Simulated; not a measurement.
## Cost against accuracy in the optics of SnBr2 (model structure)

Aim: to see which settings the spectrum of SnBr2 (model structure) depends on, and what each costs. The cell was made here by substitution or stacking, whether or not such a phase is known.

Program: an electronic-structure code. Level of theory: DFT, PBE, plane-wave PAW, default files, scalar-relativistic, independent-particle optical response without local fields. Results are calculated unless marked as measured.

## (1) Set-up

The cell holds 3 atoms: 1 Sn and 2 Br. Cell: a = 3.458 Å, b = 3.458 Å, c = 29.985 Å, α = 90.0°, β = 90.0°, γ = 120.0°. All Ti replaced by Sn in a single layer of TiBr2. Vacuum lies along c. The height across the vacuum is the one that the program set for its solve, not the one typed.

## (2) Relaxation

The structure was built or cut out here, so it is relaxed before any spectrum is computed.

This step: DFT, PBE, plane-wave PAW, default files, scalar-relativistic, relaxation.

The input, input.yaml:

```yaml
crystal:
  lattice:
    - [3.45752975, 0.0, 0.0]
    - [-1.72876488, 2.9943086, 0.0]
    - [0.0, 0.0, 19.246]
  atoms:
    - { symbol: Sn, position: [0.33333333, 0.66666667, 0.5] }
    - { symbol: Br, position: [0.0, 0.0, 0.58034465] }
    - { symbol: Br, position: [0.66666667, 0.33333333, 0.41965535] }
  periodic: [true, true, false]
kpoints:
  mp_grid: { grid: [9, 9, 1] }
scf:
  occupations: { method: fermi_dirac, width: 0.05 }
hamiltonian:
  xc: pbe
  pseudopotentials: { kind: paw }
output:
  forces: true
  stress: true
relax:
  f_tol: 0.02
  max_steps: 50
  cell: {}
```

Run with:

```bash
> dft run input.yaml --threads 4 --pin off --max-ram 8192MiB --backend cpu --events-out ev --progress --plain --runs-dir out
```

Numbers of over 12 decimals in the logs are rounded to 6 here.

The log of the run:

```text
[...]
F+E_penalty+E_count = -11592.91443342 eV   max|allowed force component| = 1.363e-2 eV/Å   (the final SCF, on the basis selected at the relaxed cell)
  cell:  # Å, volume = 497.1066 Å³
    - [4.375277, 3.6529944998319363e-9, 0]
    - [-2.187639, 3.789101, 0]
    - [0, 0, 29.9852525356]
  atoms:
    - { symbol: Sn, position: [0.333333, 0.666667, 0.320924] }
    - { symbol: Br, position: [-2.365535489909231e-18, 0, 0.376749] }
    - { symbol: Br, position: [0.666667, 0.333333, 0.265100] }
[key lines of the parts left out:]
SCF converged after 6 iterations
Free energy (F): -11592.914433 eV
Fermi energy:    -5.360045 eV
P = ½ c Tr σ = 0.0442 N/m
```

Elapsed: 12 s, on 4 threads of Intel Xeon 6975P-C (Granite Rapids), shared host; peak memory 0.76 GiB.

With the open boundary the program solves in a cell lengthened to 30.0 Å along the normal; volumes below are of that cell.

Step by step:

```
step  energy less that of the first step (eV)  largest force component (eV/Å)  volume (Å³)
   1                                   0.0000                          6.1747       310.43
   2                                  -2.3970                          3.4250       320.46
   3                                  -3.9442                          0.9821       351.52
   4                                  -4.3915                          0.3125       384.52
   5                                  -4.6112                          0.0173       418.94
   6                                  -4.6923                          0.0782       454.86
   7                                  -4.6943                          0.0472       459.94
   8                                  -4.6949                          0.0006       459.80
  9*                                  -4.7642                          0.0015       459.80
  10                                  -4.7912                          0.0076       477.66
  11                                  -4.8026                          0.0134       497.11
 12*                                  -4.8033                          0.0136       497.11
```

Relaxation steps marked * repeat the geometry before them on a plane-wave basis chosen anew for their cell, so energy and pressure can jump there.

The run keeps the 12 symmetry operations that it works with, so distortions that break them were not tested.

```
cell as run  before  after   change
      a (Å)   3.458  4.375  +26.5 %
      b (Å)   3.458  4.375  +26.5 %
```

The atoms that moved most (Å, along periodic axes as changes of fractional coordinates times the final cell, across vacuum about the mean position):

```
atom     dx     dy      dz  length
 Br2  0.000  0.000   0.128   0.128
 Br3  0.000  0.000  -0.128   0.128
```

Final coordinates:

```xyz
3
Lattice="4.3753 0.0000 0.0000 -2.1876 3.7891 0.0000 0.0000 0.0000 29.9853" Properties=species:S:1:pos:R:3
Sn    0.0000    2.5261    9.6230
Br    0.0000    0.0000   11.2969
Br    2.1876    1.2630    7.9491
```

The relaxation ends with a largest force component of 0.014 eV/Å.

## (3) Spectrum

The spectrum is a sum over vertical transitions between filled and empty bands at the fixed density, so many empty bands are needed.

This step: DFT, PBE, plane-wave PAW, default files, scalar-relativistic, independent-particle optical response without local fields.

The input, input.yaml:

```yaml
crystal:
  lattice:
    - [4.3752771818, 3.7e-09, 0.0]
    - [-2.187638594, 3.7891011862, 0.0]
    - [0.0, 0.0, 18.35]
  atoms:
    - { symbol: Sn, position: [0.3333333333, 0.6666666667, 0.5] }
    - { symbol: Br, position: [0.0, 0.0, 0.591221346] }
    - { symbol: Br, position: [0.6666666667, 0.3333333333, 0.408778654] }
kpoints:
  mp_grid: { grid: [7, 7, 1] }
scf:
  occupations: { method: fixed }
hamiltonian:
  xc: pbe
  pseudopotentials: { kind: paw }
output:
  optics:
    e_range: [0, 15]
    de: 0.05
    sigma: 0.1
    nscf_kmesh: { grid: [12, 12, 1] }
    bands: { spectra_wanted_up_to: 15 }
```

The log of the run:

```text
[...]
Crystal: 3 atoms, lattice volume = 304.213 Å³
Basis set: ecut = 420 eV, 6007 PW (Γ)
Bands: 18, of which v1, the nominal top of the filled ones, is band 14 counted from 1 (13 counted from 0)
[...]
k-points: 8 of 49
[...]
SCF 1 converged in 9 iterations: F = -11592.914527 eV  dr2 = 9.15e-12
[...]
SCF converged after 9 iterations
Free energy (F): -11592.914527 eV
[...]
Fermi energy:    -3.206725 eV
[...]
(head of the table of spectra)
# eps_inf(xx yy zz) = 2.784305 2.784305 2.527620
# eps_inf_bands = all
# eps_inf_summed_bands(xx yy zz) = 2.762003 2.762003 2.505303
# eps_inf_completed(xx yy zz) = 2.784305 2.784305 2.527620
# k_sum = mesh_cells
# eps2_relative_error = 0.0011
# eps_inf_relative_error = 0.0040
# f_sum_n_eff(xx yy zz) = 18.930589 18.930589 18.914733 of n_electrons = 28.000000
# f_sum_n_eff_momentum_only(xx yy zz) = 17.226475 17.226475 17.246805
# n_bands = 69
# n_bands_set_by = photon_energy
# valid_up_to_ev = 20.458126
# evaluated_top_ev = 43.500000
# all_electron_strengths = true
# band_completion = completed
# lanczos_steps = 7
# wanted_up_to_ev = 15.000000
# change_inside_cells = 0.0013 (estimated)
```

The job ended after 12 s (4 threads; peak memory 1.3 GiB; 44 s of CPU time).

Numbers from this step:

```
static polarisability along x                         : 2.606 Å
onset (0.5 % absorbance, or the direct gap if higher) : 2.909 eV
strongest absorbance peak                             : 4.498 eV
peak absorbance                                       : 21.41 %
least direct gap on the mesh                          : 2.711 eV
bands summed                                          : 69
spectra valid up to                                   : 20.46 eV
program's estimate of the k-sum error in Im epsilon   : 0.11 %
electrons in the f-sum                                : 18.93
```

Table of absorbance of the free sheet, E ∥ x or y by photon energy; read off at these points:

photon energy (eV), absorbance of the free sheet, E ∥ x or y (%) and a bar:
```
     2.50        0.0 
     3.00        1.3 ##
     3.50        4.2 ######
     4.00       15.2 #####################
     4.50       21.4 ##############################
     5.00       10.4 ###############
     5.50       12.1 #################
     5.60       12.6 ##################
     6.00        8.7 ############
     6.50        1.6 ##
     6.85        4.7 #######
     7.00        4.1 ######
     7.50        2.4 ###
     8.00        3.8 #####
     8.50        6.3 #########
     8.70       12.3 #################
     9.00       11.4 ################
     9.50       10.3 ##############
    10.00        7.4 ##########
    10.50        6.3 #########
    11.00        5.2 #######
    11.50        5.8 ########
    12.00        5.7 ########
    12.50        4.6 ######
    13.00        4.9 #######
    13.50        5.3 #######
    14.00        4.1 ######
    14.50        3.2 ####
    15.00        3.8 #####
```

The most distinct maxima of the absorbance of the free sheet, E ∥ x or y lie at 4.50, 5.60 and 8.70 eV, the highest at 4.5 eV. 

## (4) Coarser mesh, 6×6×1

The spectrum is a sum over the zone, so the mesh is the first thing to converge.

input.yaml: that of step 3 with these lines changed.

```diff
@@ -21,3 +21,3 @@
     sigma: 0.1
-    nscf_kmesh: { grid: [12, 12, 1] }
+    nscf_kmesh: { grid: [6, 6, 1] }
     bands: { spectra_wanted_up_to: 15 }
```

The log of the run:

```text
[...]
Crystal: 3 atoms, lattice volume = 304.213 Å³
Basis set: ecut = 420 eV, 6007 PW (Γ)
Bands: 18, of which v1, the nominal top of the filled ones, is band 14 counted from 1 (13 counted from 0)
[...]
k-points: 8 of 49
[...]
SCF 1 converged in 9 iterations: F = -11592.914527 eV  dr2 = 9.15e-12
[...]
SCF converged after 9 iterations
Free energy (F): -11592.914527 eV
[...]
Fermi energy:    -3.206725 eV
[...]
(head of the table of spectra)
# eps_inf(xx yy zz) = 2.783861 2.783861 2.527537
# eps_inf_bands = all
# eps_inf_summed_bands(xx yy zz) = 2.761712 2.761712 2.505211
# eps_inf_completed(xx yy zz) = 2.783861 2.783861 2.527537
# k_sum = mesh_cells
# eps2_relative_error = 0.0015
# eps_inf_relative_error = 0.0041
# f_sum_n_eff(xx yy zz) = 18.935063 18.935063 18.917232 of n_electrons = 28.000000
# f_sum_n_eff_momentum_only(xx yy zz) = 17.225633 17.225633 17.246781
# n_bands = 69
# n_bands_set_by = photon_energy
# valid_up_to_ev = 20.456747
# evaluated_top_ev = 43.600000
# all_electron_strengths = true
# band_completion = completed
# lanczos_steps = 8
# wanted_up_to_ev = 15.000000
# change_inside_cells = 0.0025 (estimated)
```

The job ended after 5.8 s (4 threads; peak memory 0.96 GiB; 21 s of CPU time).

Read-outs, printed or worked out from the files:

* static polarisability along x: 2.605 Å
* peak absorbance: 21.42 %
* program's estimate of the k-sum error in Im epsilon: 0.15 %
* electrons in the f-sum: 18.94

The runs together. Table of absorbance of the free sheet by photon energy; read off at these points:

```
photon energy (eV)  base run (%)  coarser mesh, 6×6×1 (%)
              2.50             0                        0
              3.00          1.35                     1.34
              3.50          4.17                     4.17
              4.00          15.2                     15.1
              4.50          21.4                     21.4
              5.00          10.4                     10.4
              5.50          12.1                     12.1
              5.60          12.6                     12.6
              6.00          8.72                     8.73
              6.50          1.58                     1.58
              6.85          4.66                     4.66
              7.00          4.11                     4.11
              7.50          2.35                     2.35
              8.00          3.83                     3.83
              8.50          6.33                     6.33
              8.70          12.3                     12.3
              9.00          11.4                     11.4
              9.50          10.3                     10.3
             10.00          7.45                     7.44
             10.50          6.27                     6.27
             11.00          5.22                     5.22
             11.50          5.80                     5.80
             12.00          5.66                     5.66
             12.50          4.58                     4.58
             13.00          4.86                     4.86
             13.50          5.27                     5.27
             14.00          4.09                     4.09
             14.50          3.20                     3.20
             15.00          3.83                     3.83
```

The static polarisability hardly moves (2.606 to 2.605 Å), the least direct gap stays at 2.71 eV, the onset stays at 2.91 eV and the strongest peak stays at 4.50 eV, in 49 % of the base run's time.

## (5) A changed input

In this try the input is made faulty on purpose, to show what that does.

input.yaml: that of step 4 with these lines changed.

```diff
@@ -6,3 +6,3 @@
   atoms:
-    - { symbol: Sn, position: [0.3333333333, 0.6666666667, 0.5] }
+    - { symbol: Sn, position: [0.3333333333, 0.6666666667, 0.5], spin: 2.0 }
     - { symbol: Br, position: [0.0, 0.0, 0.591221346] }
@@ -13,2 +13,3 @@
   occupations: { method: fixed }
+  max_iter: 75
 hamiltonian:
@@ -21,3 +22,3 @@
     sigma: 0.1
-    nscf_kmesh: { grid: [6, 6, 1] }
+    nscf_kmesh: { grid: [12, 12, 1] }
     bands: { spectra_wanted_up_to: 15 }
```

The log of the run:

```text
Error: inconsistent input (magnetization.spin_polarized): false but per-atom `spin:`, `per_species`, `initial_magnetization`, `magnetic_field`, or `spin_locking` is set
```

The job ended after 0.02 s (4 threads; peak memory 0.037 GiB).

The run ended with an error.

The program's message: “Error: inconsistent input (magnetization.spin_polarized): false but per-atom `spin:`, `per_species`, `initial_magnetization`, `magnetic_field`, or `spin_locking` is set”

The change that led to it: crystal.atoms[0].spin = 2.0.

The base run's input doesn't have this fault.

## (6) Settings drawn wide

A setting or two is moved away from the usual value to see whether the spectrum cares.

input.yaml, the sections that differ from step 5:

```yaml
crystal:
  lattice:
    - [4.3752771818, 3.7e-09, 0.0]
    - [-2.187638594, 3.7891011862, 0.0]
    - [0.0, 0.0, 18.35]
  atoms:
    - { symbol: Sn, position: [0.3333333333, 0.6666666667, 0.5] }
    - { symbol: Br, position: [0.0, 0.0, 0.591221346] }
    - { symbol: Br, position: [0.6666666667, 0.3333333333, 0.408778654] }
kpoints:
  mp_grid: { grid: [4, 4, 1], shift: [0.5, 0.5, 0.0] }
scf:
  occupations: { method: fixed }
basis:
  xc_grid: 4
# hamiltonian, output: as in step 5
```

The log of the run:

```text
Warning: crystal.symmetry: narrowed to the stabiliser of the k-point mesh — unitary ops 12 → 4; excluded 8 operations that carry a point of the 4×4×1 mesh (shift [0.5, 0.5, 0]) off the mesh (the run samples exactly the mesh kpoints.mp_grid names, as under crystal.symmetry.detect: false, and its converged state has the mesh's symmetry, not the crystal's; ε∞, the Born charges and the force constants of a linear response (`dielectric:` by the response, `phonons.method: dfpt`) are averaged over those of the crystal's operations that the state keeps within a tolerance, where `mesh_tensors`, `unaveraged_element` or `gamma_mean_max_change_ev_ang2` stands beside them; [rest of the remark cut]
[...]
Crystal: 3 atoms, lattice volume = 304.213 Å³
Basis set: ecut = 420 eV, 6007 PW (Γ), exchange–correlation on 120×120×500 points (64 copies of the dense FFT grid, shifted against one another)
Bands: 18, of which v1, the nominal top of the filled ones, is band 14 counted from 1 (13 counted from 0)
Symmetry: 4 space group operations
k-points: 6 of 16
[...]
SCF iter   1: F=—  HF=-11592.915106 eV  |F-HF|=—  |Δ(HF+E_count)|=         —  Δρ=4.46e-4  dr2=1.64e-3  ethr=1.77e-3  ⟨swp⟩=5.3  Hψ=510  notcnv=0  defer=7
[...]
SCF iter   9: F=-11592.916263 eV  HF=-11592.916263 eV  |F-HF|=3.64e-12  |Δ(HF+E_count)|=   6.00e-9  Δρ=2.53e-8  dr2=4.31e-12  ethr=1.00e-12  ⟨swp⟩=6.8  Hψ=614  notcnv=0
SCF 1 converged in 9 iterations: F = -11592.916263 eV  dr2 = 4.31e-12
[...]
NSCF: frozen V_eff on 43 k-points
[...]
output.optics: what the bands over the 69 summed would add to eps1, eps2 and the energy-loss function is held between a lower and an upper bound (7 Lanczos steps). eps1, eps2 and their loss function (loss_summed_bands) are given on every row as the summed bands alone make them. Along an axis, on a row where the two bounds hold the loss function to about 1 % of the greater of itself and 0.5 % of |1/eps|, its cell (loss_completed) is given, with the completed eps1 and eps2 that it is formed of (a cell that is left empty reads nan in the table and null in the record). The two bounds hold it so along every axis on all 301 rows up to 15.000 eV. [rest of the remark cut]
SCF converged after 9 iterations
Free energy (F): -11592.916263 eV
[...]
Internal energy: -11592.916263 eV  (E = F + TS)
E sigma→0 (E₀):  -11592.916263 eV
Fermi energy:    -3.222110 eV
[...]
--- Band table (eV; the first three rows and the last of 6) ---
  k-point 0: bands = [... 10 lower, -4.8637, -4.6892, -4.5905, -3.2738, -0.0994, 0.2714, 0.8549, 3.3113]
  k-point 1: bands = [... 10 lower, -5.4386, -4.7182, -4.5932, -3.4093, 0.1781, 0.9815, 1.3005, 3.3998]
  k-point 2: bands = [... 10 lower, -5.1977, -4.7494, -4.5544, -3.2892, 0.1164, 0.7095, 1.1051, 3.6105]
  k-point 5: bands = [... 10 lower, -5.3673, -4.6227, -4.5901, -3.4927, -0.1273, 1.0597, 1.2053, 3.2555]
```

Elapsed: 25 s, on 4 threads; peak memory 1.6 GiB.

The run finished with changed settings (kpoints.mp_grid.grid = [4, 4, 1], basis.xc_grid = 4 and kpoints.mp_grid.shift = [0.5, 0.5, 0.0]); it serves as a test.

The static polarisability hardly moves (2.606 to 2.605 Å), the least direct gap stays at 2.71 eV, the onset stays at 2.91 eV and the strongest peak stays at 4.50 eV, at 2.1 times the base run's time.

The runs together. The absorbance of the free sheet by photon energy; read off at these points:

```
photon energy (eV)  sound run (%)  this run (%)
              2.50              0             0
              3.00           1.35          1.34
              3.50           4.17          4.15
              4.00           15.2          15.1
              4.50           21.4          21.4
              5.00           10.4          10.4
              5.50           12.1          12.1
              5.60           12.6          12.6
              6.00           8.72          8.74
              6.50           1.58          1.58
              6.85           4.66          4.66
              7.00           4.11          4.11
              7.50           2.35          2.34
              8.00           3.83          3.86
              8.50           6.33          6.33
              8.70           12.3          12.3
              9.00           11.4          11.4
              9.50           10.3          10.3
             10.00           7.45          7.44
             10.50           6.27          6.27
             11.00           5.22          5.23
             11.50           5.80          5.80
             12.00           5.66          5.65
             12.50           4.58          4.61
             13.00           4.86          4.85
             13.50           5.27          5.28
             14.00           4.09          4.10
             14.50           3.20          3.19
             15.00           3.83          3.83
```

(Continued in part 2 of 2.)

[Logs are printed without paths, hosts, clocks, repeated set-up lines and the standing remarks that a program may print on its own settings, such as how far it seeks lower states.]

[Hosts, paths, dates, database ids (printed as entryN), source tags and the programs' standing remarks are cut or masked in the printed files.]
